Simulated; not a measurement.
## Debugging a many-body input for ZnSiAs2 (I-42d)

Aim: the G0W0 gap of ZnSiAs2 (I-42d). The first input has a fault.

Main program and level: unnamed code; G0W0 on LDA, plane waves, PAW; PAW set soft_1.

### 1. The structure

The structure is tetragonal, space group I-42d (No. 122). The conventional cell has a = 5.607 Å, b = 5.607 Å, c = 10.939 Å, α = 90.00°, β = 90.00°, γ = 90.00°. Zn has 4 As at 2.45 Å nearest. Si has 4 As at 2.37 Å nearest. As has 2 Si at 2.37 Å and 2 Zn at 2.45 Å nearest. Farther neighbours are not listed.

The cell and positions are those that the Materials Project relaxed with its own functionals (PBE, PBE+U or r2SCAN), kept fixed.

### 2. First try

The input, input.yaml:

```yaml
crystal:
  lattice:
    - [-2.8034814401, 2.8034814401, 5.4693400406]
    - [2.8034814401, -2.8034814401, 5.4693400406]
    - [2.8034814401, 2.8034814401, -5.4693400406]
  atoms:
    - { symbol: Zn, position: [0.0, 0.0, 0.0] }
    - { symbol: Zn, position: [0.75, 0.25, 0.5] }
    - { symbol: Si, position: [0.5, 0.5, 0.0] }
    - { symbol: Si, position: [0.25, 0.75, 0.5] }
    - { symbol: As, position: [0.875, 0.86220828, 0.48720828] }
    - { symbol: As, position: [0.13779172, 0.625, 0.01279172] }
    - { symbol: As, position: [0.61220828, 0.125, 0.98720828] }
    - { symbol: As, position: [0.375, 0.38779172, 0.51279172] }
kpoints:
  mp_grid: { grid: [4, 4, 4] }
hamiltonian:
  xc: lda
  pseudopotentials: { kind: paw, paw: { folder: soft_1 }, xc_functional: pbe }
scf:
  occupations: { method: fixed }
gw:
  n_empty_bands: 4
  ecut_chi: 40
  qp_bands: [v2, c2]
  qp_kpoints: band_edges
  screening: { model: contour_deformation }
```

Started as:

```
dft run input.yaml --threads 3 --pin off --max-ram 92160MiB --backend cuda --events-out ev --progress --plain --runs-dir out --devices 1 --max-vram 13GiB
```

Numbers of over 12 decimals in the logs are rounded to 6 here.

The program printed:

```text
GPUs: using 1 of 1 available (devices: 1).
Engine: dft, x86_64-unknown-linux-gnu
Pseudopotentials: kind: paw
Pseudopotential: Zn, paw, valence charge 12, recommended cutoff 420 eV (normal), soft_1/Zn.paw
Pseudopotential: Si, paw, valence charge 4, recommended cutoff 420 eV (normal), soft_1/Si.paw
Pseudopotential: As, paw, valence charge 15, recommended cutoff 420 eV (normal), soft_1/As.paw
Functional definition: SPW92
  exchange = slater_x
  correlation = pw_c
device memory: the entry about to start is reckoned to put 3.9 GiB on a device that reports 46.9 GiB free (of which the cap on the GPU budget leaves the run 13.0 GiB)
GPU FFT provider: cuFFT
GPU libraries: cuBLAS 13.8.2, cuFFT 12.4.0, cuSOLVER 12.3.4
Crystal: 8 atoms, lattice volume = 171.945 Å³
Basis set: ecut = 420 eV, 3387 PW (Γ)
Bands: 56, of which v1, the nominal top of the filled ones, is band 46 counted from 1 (45 counted from 0)
Symmetry: 8 space group operations
Space group: I-42d (ITA 122), of the structure as read, at distance tolerance 5.6e-5 Å
k-points: 13 of 64 (time reversal used)
Non-local potential: Zn, projectors of the file, l = 0: 2, l = 1: 2, l = 2: 3, l = 3: 1
Non-local potential: Si, projectors of the file, l = 0: 2, l = 1: 2, l = 2: 1
Non-local potential: As, projectors of the file, l = 0: 2, l = 1: 2, l = 2: 3, l = 3: 1
PAW form: soft (Blöchl's): semilocal exchange-correlation on the pseudo side does not see the compensation charge
PAW frozen core: Zn, regenerated for the run's functional, and the local potential with it (the file was generated under x = pbe(κ = 0.804, μ = 0.219515), c = pbe(β = 0.066725))
PAW frozen core: Si, regenerated for the run's functional, and the local potential with it (the file was generated under x = pbe(κ = 0.804, μ = 0.219515), c = pbe(β = 0.066725))
PAW frozen core: As, regenerated for the run's functional, and the local potential with it (the file was generated under x = pbe(κ = 0.804, μ = 0.219515), c = pbe(β = 0.066725))
PAW one-centre angular grid: Zn, 590 points (default); XC on 64 Gauss nodes
PAW one-centre angular grid: Si, 110 points (default); XC on 64 Gauss nodes
PAW one-centre angular grid: As, 590 points (default); XC on 64 Gauss nodes
Initial density: superposition of atomic densities (chi_scale 0.1, normalization cell, long waves kept (reshape's long-wave potential 0.02 eV rms))
Initial wavefunctions: pseudopotential atomic-orbital guess
GPU buffer pool allocated for 110592 grid points (all kernels)
GPU transforms: local potential and band sums: pruned to the plane-wave sphere, on 45×45×45
Functional: x = slater, c = lda
SCF iter   1: F=—  HF=-26806.511109 eV  |F-HF|=—  |Δ(HF+E_count)|=         —  Δρ=3.88e-2  dr2=2.10e0  ethr=3.10e-3  ⟨swp⟩=5.0  Hψ=2572  notcnv=0  defer=95
preconditioner: auto → Resta (q_TF=auto, 2.458 Å⁻¹)  ε∞=5.2  [insulator: Δε(μ)=1.034 eV  Ē_g=10.023 eV  n_scr=36 (ndim 8)  ℏωp=20.4 eV  f_vac=0.000  ε∞_Penn≈5.2]
SCF iter   2: F=—  HF=-26806.094840 eV  |F-HF|=—  |Δ(HF+E_count)|=   4.16e-1  Δρ=2.01e-2  dr2=6.15e-1  ethr=2.28e-3  ⟨swp⟩=2.0  Hψ=1090  notcnv=0  defer=93
SCF iter   3: F=—  HF=-26806.011010 eV  |F-HF|=—  |Δ(HF+E_count)|=   8.38e-2  Δρ=1.38e-2  dr2=1.98e-1  ethr=6.68e-4  ⟨swp⟩=2.0  Hψ=1008  notcnv=0  defer=90
SCF iter   4: F=—  HF=-26805.912650 eV  |F-HF|=—  |Δ(HF+E_count)|=   9.84e-2  Δρ=3.16e-3  dr2=1.24e-2  ethr=2.15e-4  ⟨swp⟩=2.2  Hψ=1162  notcnv=0  defer=99
SCF iter   5: F=—  HF=-26805.912063 eV  |F-HF|=—  |Δ(HF+E_count)|=   5.87e-4  Δρ=4.04e-4  dr2=3.77e-4  ethr=1.35e-5  ⟨swp⟩=2.5  Hψ=987  notcnv=0  defer=104
SCF iter   6: F=—  HF=-26805.912210 eV  |F-HF|=—  |Δ(HF+E_count)|=   1.47e-4  Δρ=2.31e-4  dr2=8.29e-5  ethr=4.10e-7  ⟨swp⟩=2.0  Hψ=1273  notcnv=0  defer=104
SCF iter   7: F=—  HF=-26805.912194 eV  |F-HF|=—  |Δ(HF+E_count)|=   1.62e-5  Δρ=6.95e-5  dr2=8.90e-6  ethr=9.02e-8  ⟨swp⟩=2.0  Hψ=1280  notcnv=0  defer=71
[...]
Harris-Foulkes:  -26805.912185 eV  (|F-HF|=7.61e-9)
Internal energy: -26805.912185 eV  (E = F + TS)
E sigma→0 (E₀):  -26805.912185 eV
Fermi energy:    7.372009 eV
--- Per-component energies (eV) ---
  E_band       = -1049.297892
  E_kinetic    = 771.233760
  E_local      = -13281.658787  (includes V_loc(G=0)·N_el)
  E_nonlocal   = 129.391118
  E_hartree    = 6574.000708
  E_xc         = -549.136005
  E_vxc        = -496.369553  (∫ρ·V_xc dr)
  E_paw        = -12347.841480  (= ΣΔE_a)
  E_vpaw       = -1319.900282  (= ΣTr[D̂ρ^β])
  E_aug_tail   = -0.000473  (compensation charges beyond the density's cutoff)
  E_ewald      = -8113.484890
  E_core_change = 11.583865  (= ΣΔE_core)
  E_smearing   = -0.000000  (= −TS)
  E_closure    = 0.000000  (closes the sum)
  Σ components = -26805.912185   (vs F -26805.912185, Δ=0.00e0)
--- Band table (eV; the first three rows and the last of 13) ---
  k-point 0: bands = [... 42 lower, 4.9630, 7.2395, 7.2395, 7.3720, 8.3123, 8.4416, 9.0092, 10.3089, ... 6 higher]
  k-point 1: bands = [... 42 lower, 5.3394, 5.7388, 6.1358, 7.0379, 9.0850, 9.5227, 10.0077, 10.7427, ... 6 higher]
  k-point 2: bands = [... 42 lower, 6.2315, 6.2315, 6.7274, 6.7274, 8.4876, 8.4876, 10.0092, 10.0092, ... 6 higher]
  k-point 12: bands = [... 42 lower, 5.4370, 5.4370, 6.1688, 6.1688, 8.6110, 8.6110, 8.7941, 8.7941, ... 6 higher]
--- G₀W₀: contour deformation, 6 samples at zero and on the imaginary axis and 1 off it, 64 q-points, 4 empty bands' worth ---
  eigenvalues of the whole cell's RPA ε∞ on this k-mesh (on a slab, of 1 + 4πα/V) = 13.5883, 13.5883, 16.1438; static W/v taken at q = 0 is 0.069726
  bands read: the sum over 50 bands ends inside a degenerate multiplet in 2 slots, whose members it reads at an even weight; the widest, k=0: bands 50 to 51 (counted from 1) at 1/2 each
  gw.qp_kpoints: band_edges: 9 of 13 stored k-points solved, in 2 passes; an edge of the gap read off the rows below is read off those points alone
    valence top: of the k-points left out ik 4 came nearest to being solved in a further pass, in band 46 (counted from 1, as in the quasiparticle table): it holds the edge there only if its correction is more favourable than any solved in that band by at least 0.826 eV; those differ by 0.276 eV
    conduction bottom: of the k-points left out ik 4 came nearest to being solved in a further pass, in band 47 (counted from 1, as in the quasiparticle table): it holds the edge there only if its correction is more favourable than any solved in that band by at least 0.866 eV; those differ by 0.743 eV
  `?` marks the rows in doubt; gw_qp.tsv's column doubts and the gw_qp event give each row's grounds
    ik  band        ε_KS         Σx   Σc(E_QP)       V_xc       Z   E_QP_lin       E_QP  E_QP is
     0    45      7.2395   -17.2277     2.2250   -15.8795  0.7914     8.0987     8.1163  root
     0    46      7.3720   -17.2848     2.2315   -15.9250  0.7915     8.2264     8.2437  root
     0    47      8.3123   -11.4139    -1.6533   -15.9383  0.8171    11.2614    11.1834  root
     0    48      8.4416    -7.2454    -1.7893   -11.1577  0.8222    10.5939    10.5645  root
     1    45      6.1358   -16.2909     2.4249   -14.4884  0.7553     6.7457     6.7583  root
     1    46      7.0379   -17.0527     2.2838   -15.5890  0.7854     7.8417     7.8581  root
     1    47      9.0850    -7.8177    -1.8238   -11.9614  0.8228    11.4695    11.4050  root
     1    48      9.5227   -10.0949    -1.9244   -14.5876  0.8025    12.2020    12.0911  root ?
     2    45      6.7274   -17.0272     2.4031   -15.3086  0.7746     7.3990     7.4119  root
     2    46      6.7274   -17.0272     2.4031   -15.3086  0.7746     7.3990     7.4119  root
     2    47      8.4876    -9.8309    -1.7915   -14.0148  0.8107    10.9305    10.8800  root
     2    48      8.4876    -9.8309    -1.7915   -14.0148  0.8107    10.9305    10.8800  root
     3    45      6.5106   -16.3222     2.2947   -14.8120  0.7744     7.2787     7.2950  root
     3    46      6.9930   -16.8326     2.2514   -15.4076  0.7831     7.8027     7.8193  root
     3    47      9.4464    -8.0570    -1.8469   -12.3263  0.8187    11.9560    11.8688  root
     3    48      9.5846   -10.2678    -1.8811   -14.7973  0.8039    12.3475    12.2329  root ?
[...]
10    48      9.8547    -8.3512    -2.0228   -12.9387  0.8057    12.5169    12.4195  root
    12    45      6.1688   -16.4531     2.5473   -14.5021  0.7598     6.7533     6.7650  root
    12    46      6.1688   -16.4531     2.5473   -14.5021  0.7598     6.7533     6.7650  root
    12    47      8.6110    -7.6502    -1.7778   -11.5557  0.8190    10.7764    10.7386  root
    12    48      8.6110    -7.6502    -1.7778   -11.5557  0.8190    10.7764    10.7386  root
[key lines of the parts left out:]
SCF converged after 9 iterations
Free energy (F): -26805.912185 eV
```

Run time: 17 s. Hardware: 1 × NVIDIA H100 80GB HBM3 (shared by 6 runs) with 3 threads of AMD EPYC 7R13 (Zen 3), shared host; peak memory 1.1 GiB.

The column dr2 measures how far the density is from self-consistency, as an energy; F and HF (Harris–Foulkes) agree once it is small.

**Diagnosis.**

The run ended normally, though the input holds a fault or crude settings.

The fault: four empty bands in G0W0. The sums over empty states are cut off almost at the gap, so screening and correlation are far from complete.

It printed a gap of 2.32 eV, which is an artefact of the settings.

### 3. A better input

Now the one-shot GW correction: screening in the RPA, then the self-energy of the levels asked for. This step takes PAW set soft_1 files.

Edit input.yaml of step 2 so:

```diff
@@ -22,4 +22,4 @@
 gw:
-  n_empty_bands: 4
-  ecut_chi: 40
+  n_empty_bands: 438
+  ecut_chi: 108
   qp_bands: [v2, c2]
```

The program printed:

```text
GPUs: using 1 of 1 available (devices: 1).
[...]
GPU FFT provider: cuFFT
GPU libraries: cuBLAS 13.8.2, cuFFT 12.4.0, cuSOLVER 12.3.4
Crystal: 8 atoms, lattice volume = 171.945 Å³
Basis set: ecut = 420 eV, 3387 PW (Γ)
Bands: 56, of which v1, the nominal top of the filled ones, is band 46 counted from 1 (45 counted from 0)
[... 1 set-up line as in the run before ...]
[...]
k-points: 13 of 64 (time reversal used)
[...]
GPU buffer pool allocated for 110592 grid points (all kernels)
[...]
SCF iter   1: F=—  HF=-26806.511109 eV  |F-HF|=—  |Δ(HF+E_count)|=         —  Δρ=3.88e-2  dr2=2.10e0  ethr=3.10e-3  ⟨swp⟩=5.0  Hψ=2572  notcnv=0  defer=95
[...]
SCF iter   9: F=-26805.912185 eV  HF=-26805.912185 eV  |F-HF|=7.61e-9  |Δ(HF+E_count)|=   6.09e-7  Δρ=4.23e-6  dr2=2.26e-8  ethr=1.09e-10  ⟨swp⟩=12.0  Hψ=3451  notcnv=0
SCF 1 converged in 9 iterations: F = -26805.912185 eV  dr2 = 2.26e-8
[...]
0    45      7.2395   -17.2277     1.0996   -15.8795  0.7621     6.9897     6.9909  root
     0    46      7.3720   -17.2848     1.1057   -15.9250  0.7618     7.1167     7.1180  root
     0    47      8.3123   -11.4139    -3.8294   -15.9383  0.7702     9.0219     9.0072  root
     0    48      8.4416    -7.2454    -3.6951   -11.1577  0.7768     8.6597     8.6588  root
     1    45      6.1358   -16.2909     1.5058   -14.4884  0.7478     5.8369     5.8392  root
     1    46      7.0379   -17.0527     1.2006   -15.5890  0.7597     6.7734     6.7749  root
     1    47      9.0850    -7.8177    -3.8600   -11.9614  0.7718     9.3706     9.3688  root
     1    48      9.5227   -10.0949    -4.0213   -14.5876  0.7569    10.0002     9.9941  root
[...]
12    45      6.1688   -16.4531     1.6299   -14.5021  0.7495     5.8449     5.8476  root
    12    46      6.1688   -16.4531     1.6299   -14.5021  0.7495     5.8449     5.8476  root
    12    47      8.6110    -7.6502    -3.6764   -11.5557  0.7753     8.8411     8.8400  root
    12    48      8.6110    -7.6502    -3.6764   -11.5557  0.7753     8.8411     8.8400  root
[key lines of the parts left out:]
SCF converged after 9 iterations
Free energy (F): -26805.912185 eV
Fermi energy:    7.372009 eV
```

Elapsed: 42 s, on 1 × NVIDIA H100 80GB HBM3 (shared by 6 runs) with 3 threads; peak memory 2 GiB.

This step gave:

```yaml
bands_summed: 484
rpa_eps_infinity_on_this_mesh_eigenvalues: 15.96, 15.96, 17.77
plane_waves_in_the_screening_matrix: 445
q_points_in_the_mesh: 64
g0w0_gap_on_the_mesh: 1.541 eV
k_of_the_valence_top: 0, 0, 0
k_of_the_conduction_bottom: 0, 0, 0
starting_gap_on_the_mesh: 0.9403 eV
z_at_the_valence_top: 0.7618
z_at_the_conduction_bottom: 0.7768
least_direct_g0w0_gap_on_the_computed_points: 1.541 eV
```

The gap on the mesh goes from 0.94 eV to 1.54 eV, a correction of +0.60 eV, though a band edge has moved to another state.

### 4. What came out

| Quantity | Value |
| --- | --- |
| first try | converged after 17 s |
| better run | G0W0 gap on the mesh 1.54 eV (4×4×4 mesh, 438 empty bands, screening to 108 eV, PAW set soft_1 files) |

In words: The second run differs in: empty bands and screening cutoff (eV). Bands and cutoff are finite, so the gap is not at the basis limit. The miss can reach some tenths of an eV and take either sign; the mesh is an error of its own. The many-body steps are scalar-relativistic: spin-orbit coupling is not in them.

[Paths, hosts, dates, memory and timing lines, banners, echoed tables and standing remarks are left out of the program output.]

[Logs are printed without paths, hosts, clocks, repeated set-up lines and the standing remarks that a program may print on its own settings, such as how far it seeks lower states.]

[Runs of the session that timed out or met a known fault of the program may be left out.]

[Cells called generated may have been cut or substituted from an entry of the Crystallography Open Database or the Materials Project.]

[Hosts, paths, dates, database ids (printed as entryN), source tags and the programs' standing remarks are cut or masked in the printed files.]
